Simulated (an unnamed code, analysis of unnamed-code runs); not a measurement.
# MgIn2S4 (Fd-3m), nudged elastic band: H transfer from S to S (q = +1)

Aim: the barrier of one jump in MgIn2S4 (Fd-3m) at charge +1: H transfer from S to S. The model is a cell of 56 host atoms with 1 H put in; H is the atom that moves.

Method: plane-wave PAW DFT, PBEsol; nudged elastic band between two relaxed defect structures at fixed charge in a uniform background, in the unnamed code.

## 1. Set-up

The cell holds 57 atoms: 8 Mg, 16 In, 32 S and 1 H. Its edges and angles: a = 10.758 Å, b = 10.758 Å, c = 10.758 Å, α = 90.0°, β = 90.0°, γ = 90.0°. It derives from MgIn2S4 (space group Fd-3m). Nearest the centre at fractional (0.750, 0.750, 0.368): H57 at 0.44 Å, S32 at 1.79 Å, S52 at 1.79 Å, In20 at 1.90 Å, In24 at 1.90 Å, S36 at 3.10 Å, S48 at 3.10 Å, In16 at 3.23 Å. The cell carries charge +1.

The cell's shortest repeat is 10.8 Å.

## 2. Relaxation of the start point, charge +1

The ends come first: from an unrelaxed start the top is counted from too high an energy, and the barrier comes out too low. Small random displacements break the symmetry of the ideal sites, so that the defect can distort if it gains by it. The charge of +1 is set by the electron count, and a uniform background keeps the cell neutral.

Contents of qp1_c56k1.start/input.yaml:

```yaml
crystal:
  lattice:
    - [10.75817517, 0.0, 0.0]
    - [0.0, 10.75817517, 0.0]
    - [0.0, 0.0, 10.75817517]
  atoms:
    - { symbol: Mg, position: [0.0, 0.0, 0.5] }
    - { symbol: Mg, position: [0.0, 0.5, 0.0] }
    - { symbol: Mg, position: [0.5, 0.0, 0.0] }
    - { symbol: Mg, position: [0.5, 0.5, 0.5] }
    - { symbol: Mg, position: [0.25, 0.25, 0.75] }
    - { symbol: Mg, position: [0.25, 0.75, 0.25] }
    - { symbol: Mg, position: [0.75, 0.25, 0.25] }
    - { symbol: Mg, position: [0.75, 0.75, 0.75] }
    - { symbol: In, position: [0.125, 0.125, 0.125] }
    - { symbol: In, position: [0.125, 0.625, 0.625] }
    - { symbol: In, position: [0.625, 0.125, 0.625] }
    - { symbol: In, position: [0.625, 0.625, 0.125] }
    - { symbol: In, position: [0.375, 0.375, 0.125] }
    - { symbol: In, position: [0.375, 0.875, 0.625] }
    - { symbol: In, position: [0.875, 0.375, 0.625] }
    - { symbol: In, position: [0.875, 0.875, 0.125] }
    - { symbol: In, position: [0.375, 0.125, 0.375] }
    - { symbol: In, position: [0.375, 0.625, 0.875] }
    - { symbol: In, position: [0.875, 0.125, 0.875] }
    - { symbol: In, position: [0.875, 0.625, 0.375] }
    - { symbol: In, position: [0.125, 0.375, 0.375] }
    - { symbol: In, position: [0.125, 0.875, 0.875] }
    - { symbol: In, position: [0.625, 0.375, 0.875] }
    - { symbol: In, position: [0.625, 0.875, 0.375] }
    - { symbol: S, position: [0.38230709, 0.11769291, 0.61769291] }
    - { symbol: S, position: [0.38230709, 0.61769291, 0.11769291] }
    - { symbol: S, position: [0.88230709, 0.11769291, 0.11769291] }
    - { symbol: S, position: [0.88230709, 0.61769291, 0.61769291] }
    - { symbol: S, position: [0.36769291, 0.36769291, 0.36769291] }
    - { symbol: S, position: [0.36769291, 0.86769291, 0.86769291] }
    - { symbol: S, position: [0.86769291, 0.36769291, 0.86769291] }
    - { symbol: S, position: [0.86769291, 0.86769291, 0.36769291] }
    - { symbol: S, position: [0.36769291, 0.13230709, 0.13230709] }
    - { symbol: S, position: [0.36769291, 0.63230709, 0.63230709] }
    - { symbol: S, position: [0.86769291, 0.13230709, 0.63230709] }
    - { symbol: S, position: [0.86769291, 0.63230709, 0.13230709] }
    - { symbol: S, position: [0.11769291, 0.11769291, 0.88230709] }
    - { symbol: S, position: [0.11769291, 0.61769291, 0.38230709] }
    - { symbol: S, position: [0.61769291, 0.11769291, 0.38230709] }
    - { symbol: S, position: [0.61769291, 0.61769291, 0.88230709] }
    - { symbol: S, position: [0.38230709, 0.38230709, 0.88230709] }
    - { symbol: S, position: [0.38230709, 0.88230709, 0.38230709] }
    - { symbol: S, position: [0.88230709, 0.38230709, 0.38230709] }
    - { symbol: S, position: [0.88230709, 0.88230709, 0.88230709] }
    - { symbol: S, position: [0.13230709, 0.36769291, 0.13230709] }
    - { symbol: S, position: [0.13230709, 0.86769291, 0.63230709] }
    - { symbol: S, position: [0.63230709, 0.36769291, 0.63230709] }
    - { symbol: S, position: [0.63230709, 0.86769291, 0.13230709] }
    - { symbol: S, position: [0.13230709, 0.13230709, 0.36769291] }
    - { symbol: S, position: [0.13230709, 0.63230709, 0.86769291] }
    - { symbol: S, position: [0.63230709, 0.13230709, 0.86769291] }
    - { symbol: S, position: [0.63230709, 0.63230709, 0.36769291] }
    - { symbol: S, position: [0.11769291, 0.38230709, 0.61769291] }
    - { symbol: S, position: [0.11769291, 0.88230709, 0.11769291] }
    - { symbol: S, position: [0.61769291, 0.38230709, 0.11769291] }
    - { symbol: S, position: [0.61769291, 0.88230709, 0.61769291] }
    - { symbol: H, position: [0.721116, 0.721116, 0.367884] }
total_charge: 1
basis:
  ecutwfc: 420
  xc_grid: 2
hamiltonian:
  xc: pbesol
kpoints:
  mp_grid: { grid: [1, 1, 1] }
scf:
  occupations: { method: fixed }
  max_iter: 100
output:
  forces: true
relax:
  f_tol: 0.02
  max_steps: 70
  random_displacement: { amplitude: 0.03, seed: 6850 }
```

Started as:

```sh
$ dft run input.yaml --threads 32 --pin off --max-ram 84787MiB --backend cuda --events-out ev --progress --plain --runs-dir out --max-vram 78GiB
```

Numbers of over 12 decimals in the logs are rounded to 6 here.

The log of the run:

```text
[... repeated set-up lines and file paths are left out, and long positions are rounded to six places ...]
The last accepted step is kept in <dir> (removed where the run ends without a failure and the disk answers)
Engine: dft, aarch64-unknown-linux-gnu
Pseudopotentials: kind: paw
Pseudopotential: Mg, paw, valence charge 10, recommended cutoff 420 eV (normal), Mg.paw
Pseudopotential: In, paw, valence charge 13, recommended cutoff 420 eV (normal), In.paw
Pseudopotential: S, paw, valence charge 6, recommended cutoff 420 eV (normal), S.paw
Pseudopotential: H, paw, valence charge 1, recommended cutoff 420 eV (normal), H.paw
Functional definition: PBEsol
  exchange = pbesol_x
  correlation = pbesol_c
[...]
Crystal: 57 atoms, lattice volume = 1245.133 Å³
Basis set: ecut = 420 eV, 24303 PW (Γ), exchange–correlation on 144×144×144 points (8 copies of the dense FFT grid, shifted against one another)
Bands: 297, of which v1, the nominal top of the filled ones, is band 240 counted from 1 (239 counted from 0)
Symmetry: 1 space group operations
k-points: 1
Non-local potential: Mg, projectors of the file, l = 0: 3, l = 1: 2, l = 2: 1
Non-local potential: In, projectors of the file, l = 0: 2, l = 1: 2, l = 2: 2, l = 3: 2
Non-local potential: S, projectors of the file, l = 0: 2, l = 1: 2, l = 2: 2
Non-local potential: H, projectors of the file, l = 0: 2, l = 1: 1
PAW form: soft (Blöchl's): semilocal exchange-correlation on the pseudo side does not see the compensation charge
PAW frozen core: Mg, regenerated for the run's functional, and the local potential with it (the file was generated under x = pbe(κ = 0.804, μ = 0.219515), c = pbe(β = 0.066725))
PAW frozen core: In, regenerated for the run's functional, and the local potential with it (the file was generated under x = pbe(κ = 0.804, μ = 0.219515), c = pbe(β = 0.066725))
PAW frozen core: S, regenerated for the run's functional, and the local potential with it (the file was generated under x = pbe(κ = 0.804, μ = 0.219515), c = pbe(β = 0.066725))
PAW one-centre angular grid: Mg, 110 points (default); XC on 64 Gauss nodes
PAW one-centre angular grid: In, 590 points (default); XC on 64 Gauss nodes
PAW one-centre angular grid: S, 110 points (default); XC on 64 Gauss nodes
PAW one-centre angular grid: H, 110 points (default); XC on 64 Gauss nodes
Initial density: superposition of atomic densities (neutral atoms scaled as one to the charged cell's electrons: chi_scale 0, normalization atom), corrected by the library's trained network
Initial wavefunctions: pseudopotential atomic-orbital guess
[...]
Functional: x = pbesol(κ = 0.804, μ = 0.123457), c = pbesol(β = 0.046)
SCF iter   1: F=—  HF=-132086.374878 eV  |F-HF|=—  |Δ(HF+E_count)|=         —  Δρ=4.52e-3  dr2=6.17e-1  ethr=1.77e-3  ⟨swp⟩=5.0  Hψ=979  notcnv=0  defer=53
preconditioner: auto → Resta (q_TF=auto, 2.328 Å⁻¹)  ε∞=3.7  [insulator: Δε(μ)=1.564 eV  Ē_g=13.146 eV  n_scr=250 (ndim 8)  ℏωp=21.5 eV  f_vac=0.026  ε∞_Penn≈3.7]
SCF iter   2: F=—  HF=-132086.208265 eV  |F-HF|=—  |Δ(HF+E_count)|=   1.67e-1  Δρ=1.75e-3  dr2=6.87e-2  ethr=1.29e-4  ⟨swp⟩=2.0  Hψ=418  notcnv=0  defer=55
[...]
SCF iter   6: F=-132086.185559 eV  HF=-132086.185559 eV  |F-HF|=2.04e-8  |Δ(HF+E_count)|=   3.29e-7  Δρ=1.24e-5  dr2=3.34e-6  ethr=2.08e-9  ⟨swp⟩=4.0  Hψ=877  notcnv=0
SCF 1 converged in 6 iterations: F = -132086.185559 eV  dr2 = 3.34e-6
  greatest PAW one-centre occupation: 1.000 electrons in one spin orbital (limit 2), on the Mg atom at site 5 (counted from 0), in its partial waves of l = 0
relax step   1: F+E_penalty+E_count = -132086.18555896 eV  Δ(F+E_penalty+E_count) = +0.000e0 eV  max|allowed force component| = 2.612e0 eV/Å  Δτ_max = 0.0000 Å  (6 SCF iters, dr2 threshold 1.00e-5 eV, accepted)
[... the SCF cycles and remarks between the steps are left out from here to the last step ...]
relax step   2: F+E_penalty+E_count = -132087.20031577 eV  Δ(F+E_penalty+E_count) = -1.015e0 eV  max|allowed force component| = 5.074e-1 eV/Å  Δτ_max = 0.1948 Å  (5 SCF iters, dr2 threshold 1.00e-4 eV, accepted)
relax step   4: F+E_penalty+E_count = -132087.60435400 eV  Δ(F+E_penalty+E_count) = -1.270e-1 eV  max|allowed force component| = 6.306e-1 eV/Å  Δτ_max = 0.1960 Å  (5 SCF iters, dr2 threshold 1.06e-5 eV, accepted)
relax step   7: F+E_penalty+E_count = -132087.82880630 eV  Δ(F+E_penalty+E_count) = -5.276e-2 eV  max|allowed force component| = 1.218e-1 eV/Å  Δτ_max = 0.1950 Å  (5 SCF iters, dr2 threshold 2.45e-5 eV, accepted)
relax step  10: F+E_penalty+E_count = -132087.98671774 eV  Δ(F+E_penalty+E_count) = -6.542e-2 eV  max|allowed force component| = 4.614e-1 eV/Å  Δτ_max = 0.1952 Å  (4 SCF iters, dr2 threshold 1.00e-4 eV, accepted)
[...]
SCF 12 converged in 4 iterations: F = -132088.002042 eV  dr2 = 7.27e-5
[...]
relax step  13: F+E_penalty+E_count = -132088.02237725 eV  Δ(F+E_penalty+E_count) = -1.147e-2 eV  max|allowed force component| = 1.594e-1 eV/Å  Δτ_max = 0.0472 Å  (7 SCF iters, accepted)
[...]
SCF 15 converged in 7 iterations: F = -132088.026309 eV  dr2 = 2.15e-8
[...]
atoms:
    - { symbol: Mg, position: [-0.001137, -0.000200, 0.497891] }
    - { symbol: Mg, position: [0.000365, 0.498125, -0.002847] }
    - { symbol: Mg, position: [0.499783, -0.000204, -0.000780] }
    - { symbol: Mg, position: [0.484867, 0.489545, 0.508269] }
    - { symbol: Mg, position: [0.249365, 0.251193, 0.748038] }
    - { symbol: Mg, position: [0.254657, 0.753685, 0.244192] }
    - { symbol: Mg, position: [0.750977, 0.254363, 0.246376] }
    - { symbol: Mg, position: [0.755626, 0.756978, 0.745012] }
    - { symbol: In, position: [0.126500, 0.127208, 0.122224] }
    - { symbol: In, position: [0.125107, 0.626709, 0.624844] }
    - { symbol: In, position: [0.625350, 0.126173, 0.623038] }
    - { symbol: In, position: [0.632066, 0.629097, 0.093457] }
    - { symbol: In, position: [0.376089, 0.376484, 0.122131] }
    - { symbol: In, position: [0.373851, 0.878185, 0.624561] }
    - { symbol: In, position: [0.875303, 0.376699, 0.622295] }
    - { symbol: In, position: [0.876344, 0.880913, 0.123550] }
    - { symbol: In, position: [0.374238, 0.124960, 0.372841] }
    - { symbol: In, position: [0.371213, 0.626127, 0.873610] }
    - { symbol: In, position: [0.875970, 0.127646, 0.871940] }
    - { symbol: In, position: [0.894870, 0.626547, 0.364370] }
    - { symbol: In, position: [0.124957, 0.372340, 0.373365] }
    - { symbol: In, position: [0.125168, 0.877290, 0.873513] }
    - { symbol: In, position: [0.623787, 0.371467, 0.871628] }
    - { symbol: In, position: [0.623167, 0.882205, 0.373782] }
    - { symbol: S, position: [0.382660, 0.119538, 0.615298] }
    - { symbol: S, position: [0.391929, 0.619713, 0.116910] }
    - { symbol: S, position: [0.883192, 0.121075, 0.115163] }
    - { symbol: S, position: [0.882555, 0.620484, 0.609598] }
    - { symbol: S, position: [0.365530, 0.365180, 0.363698] }
    - { symbol: S, position: [0.367340, 0.867968, 0.866510] }
    - { symbol: S, position: [0.865981, 0.369476, 0.863960] }
    - { symbol: S, position: [0.864651, 0.863954, 0.365358] }
    - { symbol: S, position: [0.369134, 0.134294, 0.130481] }
    - { symbol: S, position: [0.364225, 0.635137, 0.633239] }
    - { symbol: S, position: [0.867631, 0.134505, 0.629194] }
    - { symbol: S, position: [0.867082, 0.635098, 0.127959] }
    - { symbol: S, position: [0.117625, 0.119211, 0.880562] }
    - { symbol: S, position: [0.128888, 0.617528, 0.379194] }
    - { symbol: S, position: [0.618504, 0.121573, 0.378384] }
    - { symbol: S, position: [0.616991, 0.617332, 0.862457] }
    - { symbol: S, position: [0.382486, 0.384416, 0.880790] }
    - { symbol: S, position: [0.383345, 0.884328, 0.381399] }
    - { symbol: S, position: [0.883028, 0.387995, 0.379323] }
    - { symbol: S, position: [0.883065, 0.885636, 0.882166] }
    - { symbol: S, position: [0.133843, 0.369494, 0.130923] }
    - { symbol: S, position: [0.131570, 0.868487, 0.631088] }
    - { symbol: S, position: [0.632324, 0.365999, 0.630561] }
    - { symbol: S, position: [0.632924, 0.863590, 0.133161] }
    - { symbol: S, position: [0.131004, 0.131288, 0.364722] }
    - { symbol: S, position: [0.130222, 0.634300, 0.867939] }
    - { symbol: S, position: [0.633175, 0.131366, 0.867293] }
    - { symbol: S, position: [0.626164, 0.630833, 0.391708] }
    - { symbol: S, position: [0.117039, 0.384879, 0.615362] }
    - { symbol: S, position: [0.117765, 0.884550, 0.115791] }
    - { symbol: S, position: [0.619478, 0.390675, 0.115186] }
    - { symbol: S, position: [0.617255, 0.886052, 0.615122] }
    - { symbol: H, position: [0.691011, 0.642164, 0.500996] }
```

The job ended after 8.1 s (1 × NVIDIA GB200 with 32 threads of Arm Neoverse V2, shared host; peak memory 1.2 GiB).

Step by step:

```csv
step,energy less that of the first step (eV),largest force component (eV/Å)
1,0.0000,2.6124
2,-1.0148,0.5074
3,-1.2918,0.4118
4,-1.4188,0.6306
5,-1.5225,0.3819
6,-1.5905,0.2586
7,-1.6432,0.1218
8,-1.6842,0.2699
9,-1.7357,0.3930
10,-1.8012,0.4614
11,-1.8253,0.3932
12,-1.8165,0.1576
13,-1.8368,0.1594
14,-1.8291,0.1932
15,-1.8408,0.0186
```

Relaxation steps 12, 14 were tried and not accepted.

The atoms that moved most (Å, from the sites as typed, ahead of the random displacement):

| atom | dx | dy | dz | length |
| --- | --- | --- | --- | --- |
| H57 | -0.323 | -0.849 | 1.434 | 1.698 |
| In12 | 0.077 | 0.044 | -0.338 | 0.349 |
| S52 | -0.066 | -0.016 | 0.260 | 0.269 |
| In20 | 0.214 | 0.017 | -0.113 | 0.243 |
| Mg4 | -0.162 | -0.113 | 0.091 | 0.217 |
| S40 | -0.007 | -0.004 | -0.212 | 0.212 |
| S38 | 0.121 | -0.002 | -0.032 | 0.125 |
| Mg8 | 0.061 | 0.075 | -0.052 | 0.110 |

Neighbours of H57 at the end:

| atom | distance (Å) |
| --- | --- |
| S52 | 1.373 |
| S28 | 2.380 |
| In20 | 2.645 |
| Mg4 | 2.760 |
| Mg8 | 2.983 |
| S56 | 3.004 |
| In24 | 3.012 |
| S47 | 3.342 |
| S32 | 3.363 |

Read from the output:

* free energy: -132088.0263 eV
* r.m.s. move of the farther half of the atoms: 0.04694 Å
* largest move from the ideal geometry of this structure, a common shift of the far atoms taken out: 1.724 Å

The relaxation gained 1.841 eV and ended with a largest force component of 0.019 eV/Å.

## 3. Relaxation of the end point, charge +1

The end point is relaxed in the same cell and settings, so that the two energies compare. Atoms more than 3.2 Å from the middle of the hop start where the first relaxation left them, the nearer ones on or close to their ideal places, with small random displacements.

Contents of qp1_c56k1.end/input.yaml:

```yaml
crystal:
  lattice:
    - [10.75817517, 0.0, 0.0]
    - [0.0, 10.75817517, 0.0]
    - [0.0, 0.0, 10.75817517]
  atoms:
    - { symbol: Mg, position: [-0.00110614, -0.00112778, 0.50074226] }
    - { symbol: Mg, position: [0.00039571, 0.497197, 4.77e-06] }
[... 9 atom lines left out ...]
    - { symbol: In, position: [0.63209662, 0.62816835, 0.09630857] }
[... 3 atom lines left out ...]
    - { symbol: In, position: [0.87637495, 0.87998475, 0.12640113] }
[... 3 atom lines left out ...]
    - { symbol: In, position: [0.875, 0.625, 0.375] }
[... 3 atom lines left out ...]
    - { symbol: In, position: [0.625, 0.875, 0.375] }
[... 3 atom lines left out ...]
    - { symbol: S, position: [0.88258626, 0.6195554, 0.61244937] }
[... 3 atom lines left out ...]
    - { symbol: S, position: [0.86769291, 0.86769291, 0.36769291] }
[... 3 atom lines left out ...]
    - { symbol: S, position: [0.86769291, 0.63230709, 0.13230709] }
[... 11 atom lines left out ...]
    - { symbol: S, position: [0.63230709, 0.86769291, 0.13230709] }
[... 3 atom lines left out ...]
    - { symbol: S, position: [0.63230709, 0.63230709, 0.36769291] }
[... 3 atom lines left out ...]
    - { symbol: S, position: [0.61728584, 0.88512367, 0.61797327] }
    - { symbol: H, position: [0.778884, 0.778884, 0.367884] }
total_charge: 1
basis:
  ecutwfc: 420
  xc_grid: 2
hamiltonian:
  xc: pbesol
kpoints:
  mp_grid: { grid: [1, 1, 1] }
scf:
  occupations: { method: fixed }
  max_iter: 100
output:
  forces: true
relax:
  f_tol: 0.02
  max_steps: 70
  random_displacement: { amplitude: 0.01, seed: 6850 }
```

The log of the run:

```text
[...]
Crystal: 57 atoms, lattice volume = 1245.133 Å³
Basis set: ecut = 420 eV, 24303 PW (Γ), exchange–correlation on 144×144×144 points (8 copies of the dense FFT grid, shifted against one another)
Bands: 297, of which v1, the nominal top of the filled ones, is band 240 counted from 1 (239 counted from 0)
Symmetry: 1 space group operations
k-points: 1
[...]
SCF iter   1: F=—  HF=-132086.241028 eV  |F-HF|=—  |Δ(HF+E_count)|=         —  Δρ=4.51e-3  dr2=6.02e-1  ethr=1.77e-3  ⟨swp⟩=5.0  Hψ=979  notcnv=0  defer=54
[...]
SCF iter   2: F=—  HF=-132086.078707 eV  |F-HF|=—  |Δ(HF+E_count)|=   1.62e-1  Δρ=1.72e-3  dr2=6.39e-2  ethr=1.25e-4  ⟨swp⟩=2.0  Hψ=418  notcnv=0  defer=55
[...]
SCF iter   6: F=-132086.057816 eV  HF=-132086.057814 eV  |F-HF|=1.12e-6  |Δ(HF+E_count)|=   2.40e-7  Δρ=1.35e-5  dr2=3.07e-6  ethr=2.08e-9  ⟨swp⟩=4.0  Hψ=902  notcnv=0
SCF 1 converged in 6 iterations: F = -132086.057816 eV  dr2 = 3.07e-6
[...]
- { symbol: In, position: [0.374335, 0.373328, 0.122410] }
    - { symbol: In, position: [0.375213, 0.874136, 0.627684] }
    - { symbol: In, position: [0.875591, 0.374150, 0.623368] }
    - { symbol: In, position: [0.867917, 0.873850, 0.103331] }
[...]
- { symbol: In, position: [0.125598, 0.375722, 0.372958] }
    - { symbol: In, position: [0.127221, 0.873202, 0.875716] }
    - { symbol: In, position: [0.624799, 0.372097, 0.871228] }
    - { symbol: In, position: [0.592981, 0.870813, 0.361341] }
    - { symbol: S, position: [0.384168, 0.115373, 0.615952] }
    - { symbol: S, position: [0.384183, 0.615678, 0.116149] }
    - { symbol: S, position: [0.881213, 0.112359, 0.115197] }
    - { symbol: S, position: [0.883825, 0.614910, 0.615734] }
    - { symbol: S, position: [0.369855, 0.370045, 0.365206] }
    - { symbol: S, position: [0.369988, 0.866041, 0.869261] }
    - { symbol: S, position: [0.867314, 0.368040, 0.866896] }
    - { symbol: S, position: [0.885731, 0.869191, 0.383141] }
[...]
- { symbol: S, position: [0.118227, 0.380677, 0.615843] }
    - { symbol: S, position: [0.108994, 0.881251, 0.118244] }
    - { symbol: S, position: [0.617549, 0.378548, 0.114874] }
    - { symbol: S, position: [0.619507, 0.879188, 0.605677] }
    - { symbol: H, position: [0.799263, 0.873618, 0.477612] }
```

Wall time 6.6 s (1 × NVIDIA GB200 with 32 threads); peak memory 1.2 GiB; 35 s of CPU time.

Step by step:

```csv
step,energy less that of the first step (eV),largest force component (eV/Å)
1,0.0000,2.6515
2,-1.0293,0.6248
3,-1.3927,0.4817
4,-1.5489,0.6756
5,-1.6543,0.4366
6,-1.7232,0.3340
7,-1.7802,0.2049
8,-1.8316,0.3504
9,-1.8947,0.4934
10,-1.9442,0.3572
11,-1.9056,0.4428
12,-1.9620,0.1022
13,-1.9620,0.1292
14,-1.9663,0.0539
15,-1.9669,0.0277
16,-1.9671,0.0118
```

Relaxation step 11 was tried and not accepted.

The atoms that moved most (Å, from the sites as typed, ahead of the random displacement):

```csv
atom,dx,dy,dz,length
H57,0.219,1.019,1.181,1.575
In24,-0.344,-0.045,-0.146,0.377
In12,-0.063,-0.106,0.280,0.306
In16,-0.091,-0.066,-0.248,0.272
Mg4,0.187,0.133,-0.134,0.265
S32,0.194,0.016,0.167,0.257
Mg1,0.198,0.117,0.098,0.250
S42,-0.216,0.004,-0.030,0.218
```

Neighbours of H57 at the end:

| atom | distance (Å) |
| --- | --- |
| S32 | 1.379 |
| S56 | 2.375 |
| In24 | 2.548 |
| Mg1 | 2.787 |
| In20 | 3.064 |
| Mg8 | 3.238 |
| S28 | 3.284 |
| S52 | 3.326 |
| S35 | 3.328 |
| S39 | 3.377 |

Numbers from this step:

* free energy: -132088.0249 eV
* r.m.s. move of the farther half of the atoms: 0.04196 Å
* largest move from the ideal geometry of this structure, a common shift of the far atoms taken out: 1.594 Å

The relaxation gained 1.967 eV and ended with a largest force component of 0.012 eV/Å. The end lies 0.001 eV above the start.

[end of part 1 of 2]

[Logs are printed without paths, hosts, clocks, repeated set-up lines and the standing remarks that a program may print on its own settings, such as how far it seeks lower states.]

[Hosts, paths, dates, database ids (printed as entryN), source tags and the programs' standing remarks are cut or masked in the printed files.]
